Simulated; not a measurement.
## Formation energy and levels of the vacancy V_F in K2LiAlF6 (Fm-3m)

Aim: at which Fermi levels does V_F in K2LiAlF6 (Fm-3m) change its charge? The model is a cell of 40 host atoms with 1 F taken out.

Method: place-levels on PBEsol runs: charge-transition levels and formation energies with image-charge correction and potential alignment at the atomic sites; PAW set soft_1.

Most raw output is cut from this account.

## (1) The structure

The cell holds 39 atoms: 8 K, 4 Li, 4 Al and 23 F. Its edges and angles: a = 7.835 Å, b = 7.835 Å, c = 7.835 Å, α = 90.0°, β = 90.0°, γ = 90.0°. It derives from K2LiAlF6 (space group Fm-3m). Nearest the centre at fractional (0.500, 0.233, 0.500): Al15 at 1.83 Å, Li12 at 2.09 Å, F23 at 2.58 Å, F19 at 2.58 Å, F25 at 2.58 Å, F38 at 2.58 Å, K1 at 2.77 Å, K7 at 2.77 Å.

Screening for the image-charge correction: ε∞ = 2.12, ε0 = 7.86, computed on the host (DFPT, PBEsol).

The cell's shortest repeat is 7.8 Å.

## (2) Charge states

Levels follow from differences of total energies between charge states, each relaxed by itself.

The atoms start from small random displacements, which break the site symmetry. Forces are taken at one point at (¼, ¼, ¼). The cell holds 1 electron more than the neutral one, with a uniform background that keeps it neutral on the whole.

The sampling was tested on the host first: at the k-points planned (1x1x1 shifted 0.25 0.25 0.25) its energy lies 0.000 eV an atom from the dense-mesh value, under the bound of 0.02 eV set for this test; that bounds the host's error, not the defect's.

One of the inputs; charge, spin and start change from state to state.

qm1.relax/input.yaml reads:

```yaml
crystal:
  lattice:
    - [7.83536723, 0.0, 0.0]
    - [0.0, 7.83536723, 0.0]
    - [0.0, 0.0, 7.83536723]
  atoms:
    - { symbol: K, position: [0.25, 0.25, 0.75] }
    - { symbol: K, position: [0.25, 0.75, 0.25] }
    - { symbol: K, position: [0.75, 0.25, 0.25] }
    - { symbol: K, position: [0.75, 0.75, 0.75] }
    - { symbol: K, position: [0.25, 0.25, 0.25] }
    - { symbol: K, position: [0.25, 0.75, 0.75] }
    - { symbol: K, position: [0.75, 0.25, 0.75] }
    - { symbol: K, position: [0.75, 0.75, 0.25] }
    - { symbol: Li, position: [0.0, 0.0, 0.5] }
    - { symbol: Li, position: [0.0, 0.5, 0.0] }
    - { symbol: Li, position: [0.5, 0.0, 0.0] }
    - { symbol: Li, position: [0.5, 0.5, 0.5] }
    - { symbol: Al, position: [0.0, 0.0, 0.0] }
    - { symbol: Al, position: [0.0, 0.5, 0.5] }
    - { symbol: Al, position: [0.5, 0.0, 0.5] }
    - { symbol: Al, position: [0.5, 0.5, 0.0] }
    - { symbol: F, position: [0.23307996, 0.0, 0.0] }
    - { symbol: F, position: [0.23307996, 0.5, 0.5] }
    - { symbol: F, position: [0.73307996, 0.0, 0.5] }
    - { symbol: F, position: [0.73307996, 0.5, 0.0] }
    - { symbol: F, position: [0.0, 0.0, 0.23307996] }
    - { symbol: F, position: [0.0, 0.5, 0.73307996] }
    - { symbol: F, position: [0.5, 0.0, 0.73307996] }
    - { symbol: F, position: [0.5, 0.5, 0.23307996] }
    - { symbol: F, position: [0.26692004, 0.0, 0.5] }
    - { symbol: F, position: [0.26692004, 0.5, 0.0] }
    - { symbol: F, position: [0.76692004, 0.0, 0.0] }
    - { symbol: F, position: [0.76692004, 0.5, 0.5] }
    - { symbol: F, position: [0.0, 0.23307996, 0.0] }
    - { symbol: F, position: [0.0, 0.73307996, 0.5] }
    - { symbol: F, position: [0.5, 0.73307996, 0.0] }
    - { symbol: F, position: [0.0, 0.26692004, 0.5] }
    - { symbol: F, position: [0.0, 0.76692004, 0.0] }
    - { symbol: F, position: [0.5, 0.26692004, 0.0] }
    - { symbol: F, position: [0.5, 0.76692004, 0.5] }
    - { symbol: F, position: [0.0, 0.0, 0.76692004] }
    - { symbol: F, position: [0.0, 0.5, 0.26692004] }
    - { symbol: F, position: [0.5, 0.0, 0.26692004] }
    - { symbol: F, position: [0.5, 0.5, 0.76692004] }
  host:
    repeats: [1, 1, 1]
    atoms:
      - { symbol: K, position: [0.25, 0.25, 0.75] }
      - { symbol: K, position: [0.25, 0.75, 0.25] }
      # ... 38 more atoms of the perfect host
total_charge: -1
basis:
  ecutwfc: 420
  xc_grid: 2
hamiltonian:
  xc: pbesol
  pseudopotentials: { kind: paw, paw: { folder: soft_1 }, xc_functional: pbe }
kpoints:
  mp_grid: { grid: [1, 1, 1], shift: [0.25, 0.25, 0.25] }
scf:
  occupations: { method: fixed }
  max_iter: 100
output:
  forces: true
  charged_corrections:
    epsilon: 2.12
    static_epsilon: 7.86
    defect_position: [0.5, 0.23308, 0.5]
relax:
  f_tol: 0.02
  max_steps: 80
  random_displacement: { seed: 5274 }
checkpoint:
  write: "../qm1.relax.run"
  compress: false
  write_wavefunctions: true
  write_every: 100000
```

The run is started by

```sh
$ dft run input.yaml --threads 8 --pin off --max-ram 15073MiB --backend cpu --events-out ev --progress --plain --runs-dir out
```

The run of this state that the levels use, under PBEsol:

qm1.point/input.yaml reads:

```yaml
crystal:
  checkpoint: "../qm1.relax.run"
  host: checkpoint
total_charge: -1
basis:
  ecutwfc: 420
  xc_grid: 2
hamiltonian:
  xc: pbesol
  pseudopotentials: { kind: paw, paw: { folder: soft_1 }, xc_functional: pbe }
kpoints:
  mp_grid: { grid: [1, 1, 1], shift: [0.25, 0.25, 0.25] }
scf:
  occupations: { method: fixed }
  max_iter: 100
output:
  forces: true
  eigenvalues: true
  charged_corrections:
    epsilon: 2.12
    static_epsilon: 7.86
    defect_position: [0.5, 0.23308, 0.5]
  eigenstates: { localisation: true }
  populations: true
  band_densities: [{ bands: [v1, v1] }, { bands: [c1, c1] }]
  write_density: true
  write_potential: true
  volumetric_format: npy
checkpoint:
  read: "../qm1.relax.run"
  write: "../qm1.point.run"
  compress: false
  write_wavefunctions: false
  write_every: 100000
```

Relaxations under PBEsol at one point at (¼, ¼, ¼); times on 8 threads of Arm Neoverse N1, shared host:

| charge | moment (μB) | occupations | outcome | steps | largest displacement against the far atoms (Å) | time |
| --- | --- | --- | --- | --- | --- | --- |
| −1 | 0 | fixed | converged | 12 | 0.29 | 37 s |
| 0 | 1 | fixed | converged | 5 | 0.15 | 31 s |
| +1 | 0 | fixed | converged | 6 | 0.19 | 19 s |

Single points under PBEsol at one point at (¼, ¼, ¼); times on 8 threads of Arm Neoverse N1, shared host:

| charge | moment (μB) | occupations | outcome | time |
| --- | --- | --- | --- | --- |
| −1 | 0 | fixed | converged | 3.5 s |
| 0 | 1 | fixed | converged | 9.3 s |
| +1 | 0 | fixed | converged | 4.4 s |

Distances (Å) from the ideal centre to the nearest atoms after relaxation with PBEsol:

| charge | moment (μB) | 1. | 2. | 3. | 4. | 5. | 6. |
| --- | --- | --- | --- | --- | --- | --- | --- |
| −1 | 0 | Al 1.55 | Li 1.80 | F 2.71 | F 2.71 | F 2.71 | F 2.71 |
| 0 | 1 | Al 1.84 | Li 2.23 | F 2.61 | F 2.62 | F 2.62 | F 2.62 |
| +1 | 0 | Al 2.01 | Li 2.26 | F 2.41 | F 2.41 | F 2.43 | F 2.43 |

## (3) Placing the levels, PBEsol, one point at (¼, ¼, ¼)

A charged cell interacts with its images and the background, and its potential has another zero than the host's. place-levels removes the first by a point-charge model, screened by the static dielectric constant since the ions have relaxed around the charge, and the second by comparing potentials at atoms far from the defect.

The host is a run of the defect-free crystal in the same cutoffs, grids and k-points, so that basis and sampling errors cancel in part in the differences. Its band edges come from a run of the primitive cell that searches the zone for them. Chemical potentials are energies per atom of F (F2 molecule), run with the same functional and cutoff.

levels.point.yaml reads:

```yaml
host:
  run: host.point.run
  levels_from: { run: edges.point.run }
states: [qm1.point.run, q0_M1.point.run, qp1.point.run]
geometry_from:
  qm1.point.run: qm1.relax.run
  q0_M1.point.run: q0_M1.relax.run
  qp1.point.run: qp1.relax.run
  host.point.run: host.relax.run
chemical_potentials:
  F:
    energy: -797.650638
    dataset: "<sha256 of the dataset>"
epsilon: 2.12
static_epsilon: 7.86
vertical:
  - { from: qm1.point.run, to: qm1.point_neutral.run }
  - { from: qp1.point.run, to: qp1.point_neutral.run }
```

The run is started by

```sh
$ dft place-levels levels.point.yaml -- --threads 8 --pin off --max-ram 15073MiB
```

Wall time 0.52 s (8 threads of Arm Neoverse N1, shared host).

Under PBEsol the gap is 7.69 eV, (+1/0) 5.55, (0/−1) 6.52 eV.

Levels between the charges placed, in eV above the valence top:

|  | gap (eV) | (+1/0) | (0/−1) |
| --- | --- | --- | --- |
| PBEsol | 7.69 | 5.55 | 6.52 |

Corrections by state:

| charge | moment (μB) | image terms and alignment (eV) | band filling (eV) | ε used | over the lowest of its charge, as the program ranks them, band filling apart (eV) |
| --- | --- | --- | --- | --- | --- |
| +1 | 0.0 | 0.186 | - | 7.86 | 0.000 |
| 0 | 1.0 | 0.000 | - | - | 0.000 |
| −1 | 0.0 | 0.486 | - | 7.86 | 0.000 |

The charged structures listed were also run neutral, and place-levels reads from each pair, by the potential or the spins, how wide the charge is by which they differ; that can be the carrier of either run.

| charge | rms radius (Å) | spread where it is widest against the cell (Å) | wide from (Å) | reading |
| --- | --- | --- | --- | --- |
| +1 | 1.8 | 1.19 | 1.36 | narrow |
| −1 | 1.6 | 0.93 | 1.36 | narrow |

The neutral runs of these pairs need not share the spin of the lowest neutral state, and very wide values only mean spread over the cell.

From the program's caveats on the states, each cut to its opening words:

- charge +1: its alignment with the host at atomic sites is doubtful: the mean over the far sites moves by +0.0632 eV from their farther parts to their nearer, more than [...]
- charge −1: its displacements don't fall off away from the defect: farther atoms stand 0.023 Å off the host's places

Chemical potentials of the elements' reference phases, run alike. Formation energy by charge state (elemental references; gap 7.69 eV):

| charge | at valence top (eV) | at conduction bottom (eV) | correction included (eV) |
| --- | --- | --- | --- |
| +1 | 1.16 | 8.86 | 0.19 |
| 0 | 6.72 | 6.72 | 0.00 |
| −1 | 13.24 | 5.54 | 0.49 |

(Fermi level (eV), lowest formation energy (eV)): (0.00, 1.16), (0.70, 1.86), (1.40, 2.56), (2.10, 3.26), (2.79, 3.96), (3.49, 4.66), (4.20, 5.36), (4.90, 6.06), (5.60, 6.72), (6.29, 6.72), (6.99, 6.24), (7.69, 5.54)

## (4) Levels against the band edges, PBEsol, cutoff 200

qm1.s0/input.yaml reads:

```yaml
crystal:
  checkpoint: "../qm1.relax.run"
  host: checkpoint
total_charge: -1
basis:
  ecutwfc: 200
  xc_grid: 2
hamiltonian:
  xc: pbesol
  pseudopotentials: { kind: paw, paw: { folder: soft_1 }, xc_functional: pbe }
kpoints:
  mp_grid: { grid: [1, 1, 1], shift: [0.25, 0.25, 0.25] }
scf:
  occupations: { method: fixed }
  max_iter: 100
output:
  forces: true
  eigenvalues: true
  charged_corrections:
    epsilon: 2.12
    static_epsilon: 7.86
    defect_position: [0.5, 0.23308, 0.5]
checkpoint:
  write: "../qm1.s0.run"
  compress: false
  write_wavefunctions: false
  write_every: 100000
```

Run time: 4 s. Hardware: 8 threads; peak memory 0.44 GiB.

levels.s0.yaml reads:

```yaml
host:
  run: host.s0.run
  levels_from: { run: edges.s0.run }
states: [qm1.s0.run, q0_M1.s0.run, qp1.s0.run]
geometry_from:
  qm1.s0.run: qm1.relax.run
  q0_M1.s0.run: q0_M1.relax.run
  qp1.s0.run: qp1.relax.run
  host.s0.run: host.relax.run
```

The run is started by

```sh
$ dft place-levels levels.s0.yaml -- --threads 8 --pin off --max-ram 15073MiB
```

It took 0.34 s on 8 threads.

Under PBEsol the gap is 7.22 eV, (+1/0) 5.18, (0/−1) 5.88 eV; the stage before (PBEsol) gave a gap of 7.69 eV and levels within 0.63 eV of these.

## (5) Levels against the band edges, PBEsol, cutoff 300

qm1.s1/input.yaml, as its differences from qm1.s0/input.yaml of step 4:

```diff
@@ -5,3 +5,3 @@
 basis:
-  ecutwfc: 200
+  ecutwfc: 300
   xc_grid: 2
@@ -23,3 +23,3 @@
 checkpoint:
-  write: "../qm1.s0.run"
+  write: "../qm1.s1.run"
   compress: false
```

Elapsed: 6 s, on 8 threads; peak memory 0.58 GiB.

levels.s1.yaml reads:

```yaml
host:
  run: host.s1.run
  levels_from: { run: edges.s1.run }
states: [qm1.s1.run, q0_M1.s1.run, qp1.s1.run]
geometry_from:
  qm1.s1.run: qm1.relax.run
  q0_M1.s1.run: q0_M1.relax.run
  qp1.s1.run: qp1.relax.run
  host.s1.run: host.relax.run
```

The run is started by

```sh
$ dft place-levels levels.s1.yaml -- --threads 8 --pin off --max-ram 15073MiB
```

The job ended after 0.32 s (8 threads).

Under PBEsol the gap is 7.68 eV, (+1/0) 5.56, (0/−1) 6.54 eV; the stage before (PBEsol) gave a gap of 7.22 eV and levels within 0.66 eV of these.

## (6) Placing the levels, PBEsol, cutoff 380

qm1.s2/input.yaml, as its differences from qm1.s1/input.yaml of step 5:

```diff
@@ -5,3 +5,3 @@
 basis:
-  ecutwfc: 300
+  ecutwfc: 380
   xc_grid: 2
@@ -23,3 +23,3 @@
 checkpoint:
-  write: "../qm1.s1.run"
+  write: "../qm1.s2.run"
   compress: false
```

The job ended after 7.5 s (8 threads; peak memory 0.7 GiB).

levels.s2.yaml reads:

```yaml
host:
  run: host.s2.run
  levels_from: { run: edges.s2.run }
states: [qm1.s2.run, q0_M1.s2.run, qp1.s2.run]
geometry_from:
  qm1.s2.run: qm1.relax.run
  q0_M1.s2.run: q0_M1.relax.run
  qp1.s2.run: qp1.relax.run
  host.s2.run: host.relax.run
```

The run is started by

```sh
$ dft place-levels levels.s2.yaml -- --threads 8 --pin off --max-ram 15073MiB
```

The job ended after 0.31 s (8 threads).

Under PBEsol the gap is 7.69 eV, (+1/0) 5.56, (0/−1) 6.52 eV; the stage before (PBEsol) gave a gap of 7.68 eV and levels within 0.02 eV of these.

## (7) place-levels, PBEsol, cutoff 460

qm1.s3/input.yaml, as its differences from qm1.s2/input.yaml of step 6:

```diff
@@ -5,3 +5,3 @@
 basis:
-  ecutwfc: 380
+  ecutwfc: 460
   xc_grid: 2
@@ -23,3 +23,3 @@
 checkpoint:
-  write: "../qm1.s2.run"
+  write: "../qm1.s3.run"
   compress: false
```

Run time: 7.2 s. Hardware: 8 threads; peak memory 0.85 GiB.

levels.s3.yaml reads:

```yaml
host:
  run: host.s3.run
  levels_from: { run: edges.s3.run }
states: [qm1.s3.run, q0_M1.s3.run, qp1.s3.run]
geometry_from:
  qm1.s3.run: qm1.relax.run
  q0_M1.s3.run: q0_M1.relax.run
  qp1.s3.run: qp1.relax.run
  host.s3.run: host.relax.run
```

The run is started by

```sh
$ dft place-levels levels.s3.yaml -- --threads 8 --pin off --max-ram 15073MiB
```

The job ended after 0.32 s (8 threads).

Under PBEsol the gap is 7.69 eV, (+1/0) 5.55, (0/−1) 6.52 eV; the stage before (PBEsol) gave a gap of 7.69 eV and levels within 0.00 eV of these.

## (8) place-levels, PBEsol, cutoff 520

qm1.s4/input.yaml, as its differences from qm1.s3/input.yaml of step 7:

```diff
@@ -5,3 +5,3 @@
 basis:
-  ecutwfc: 460
+  ecutwfc: 520
   xc_grid: 2
@@ -23,3 +23,3 @@
 checkpoint:
-  write: "../qm1.s3.run"
+  write: "../qm1.s4.run"
   compress: false
```

Wall time 8.8 s (8 threads); peak memory 0.94 GiB.

levels.s4.yaml reads:

```yaml
host:
  run: host.s4.run
  levels_from: { run: edges.s4.run }
states: [qm1.s4.run, q0_M1.s4.run, qp1.s4.run]
geometry_from:
  qm1.s4.run: qm1.relax.run
  q0_M1.s4.run: q0_M1.relax.run
  qp1.s4.run: qp1.relax.run
  host.s4.run: host.relax.run
```

The run is started by

```sh
$ dft place-levels levels.s4.yaml -- --threads 8 --pin off --max-ram 15073MiB
```

Elapsed: 0.36 s, on 8 threads.

Under PBEsol the gap is 7.69 eV, (+1/0) 5.55, (0/−1) 6.52 eV; the stage before (PBEsol) gave a gap of 7.69 eV and levels within 0.00 eV of these.

## (9) Levels against the band edges, PBEsol, cutoff 800

qm1.s5/input.yaml, as its differences from qm1.s4/input.yaml of step 8:

```diff
@@ -5,3 +5,3 @@
 basis:
-  ecutwfc: 520
+  ecutwfc: 800
   xc_grid: 2
@@ -23,3 +23,3 @@
 checkpoint:
-  write: "../qm1.s4.run"
+  write: "../qm1.s5.run"
   compress: false
```

Run time: 19 s. Hardware: 8 threads; peak memory 1.5 GiB; 100 s of CPU time.

levels.s5.yaml reads:

```yaml
host:
  run: host.s5.run
  levels_from: { run: edges.s5.run }
states: [qm1.s5.run, q0_M1.s5.run, qp1.s5.run]
geometry_from:
  qm1.s5.run: qm1.relax.run
  q0_M1.s5.run: q0_M1.relax.run
  qp1.s5.run: qp1.relax.run
  host.s5.run: host.relax.run
```

The run is started by

```sh
$ dft place-levels levels.s5.yaml -- --threads 8 --pin off --max-ram 15073MiB
```

Wall time 0.29 s (8 threads).

Under PBEsol the gap is 7.69 eV, (+1/0) 5.55, (0/−1) 6.52 eV; the stage before (PBEsol) gave a gap of 7.69 eV and levels within 0.00 eV of these.

## (10) The ladder

Levels between neighbouring charges, in eV above each run's own valence top:

|  | gap (eV) | (+1/0) | (0/−1) | CPU time a state at this stage (restarts are quicker than cold starts) |
| --- | --- | --- | --- | --- |
| PBEsol, (¼, ¼, ¼) | 7.69 | 5.55 | 6.52 | 34 s |
| cutoff 200 eV | 7.22 | 5.18 | 5.88 | 26 s |
| cutoff 300 eV | 7.68 | 5.56 | 6.54 | 41 s |
| cutoff 380 eV | 7.69 | 5.56 | 6.52 | 52 s |
| cutoff 460 eV | 7.69 | 5.55 | 6.52 | 65 s |
| cutoff 520 eV | 7.69 | 5.55 | 6.52 | 77 s |
| cutoff 800 eV | 7.69 | 5.55 | 6.52 | 2.3 min |

Cost of the single points in the series (mean over the states), on Arm Neoverse N1, shared host:

| setting | threads | wall time | peak memory (GiB) | SCF cycles | plane waves |
| --- | --- | --- | --- | --- | --- |
| cutoff 200 eV | 8 | 4.7 s | 0.56 | 11 | 3071 |
| cutoff 300 eV | 8 | 7.7 s | 0.80 | 12 | 5695 |
| cutoff 380 eV | 8 | 8.7 s | 1.0 | 12 | 8217 |
| cutoff 460 eV | 8 | 10 s | 1.3 | 12 | 10827 |
| cutoff 520 eV | 8 | 13 s | 1.5 | 12 | 13037 |
| cutoff 800 eV | 8 | 21 s | 2.4 | 11 | 24837 |

## (11) Results

| Quantity | Value |
| --- | --- |
| gap of the host | 7.69 eV (PBEsol) |
| level (plus 1/0) | 5.55 eV above the valence top |
| level (0/minus 1) | 6.52 eV above the valence top |
| lowest of the charges placed, just above the valence top (0.02 eV) | +1 |
| lowest of the charges placed, just below the conduction bottom (0.02 eV) | −1 |
| lowest formation energy at mid-gap of the charges run, elemental references | 5.01 eV |

Of the charges placed (−1, 0 and +1), the lowest changes at 5.55 eV (+1/0) and 6.52 eV (0/−1) above the valence top, in a gap of 7.69 eV. Charges above +1 and below −1 were not placed, so these runs say nothing of levels that involve them. States placed: +1 at 0 μB; 0 at 1 μB; −1 at 0 μB. Other spin states or structures, where not listed, weren't placed. Against the last setting (cutoff 800 eV) the levels differ by up to 0.63 eV at cutoff 200 eV, 0.02 eV at cutoff 300 eV, 0.00 eV at cutoff 380 eV, 0.00 eV at cutoff 460 eV, 0.00 eV at cutoff 520 eV; coarse members of the series are not the defect's levels. The program doubts the alignment of potentials for at least one state, a sign that the cell is small. Keep in mind: one k-point off the zone centre stands for the whole zone; the images are only 7.8 Å apart; PBEsol makes the gap too small and tends to spread out bound carriers; where a gas molecule sets a chemical potential or the host's formation energy, its binding is uncorrected.

[Logs are printed without paths, hosts, clocks, repeated set-up lines and the standing remarks that a program may print on its own settings, such as how far it seeks lower states.]

[Hosts, paths, dates, database ids (printed as entryN), source tags and the programs' standing remarks are cut or masked in the printed files.]

[Where a table of states has a column of steps, it counts the stored structures, which are thinned; the runs took as many ionic steps or more.]

[A defect's name tells the site on which it was built; relaxed atoms can leave that site.]

[For some hosts the program warned that the k-mesh of the response run may be too coarse for force constants and the static dielectric constant; such warnings are not shown here.]
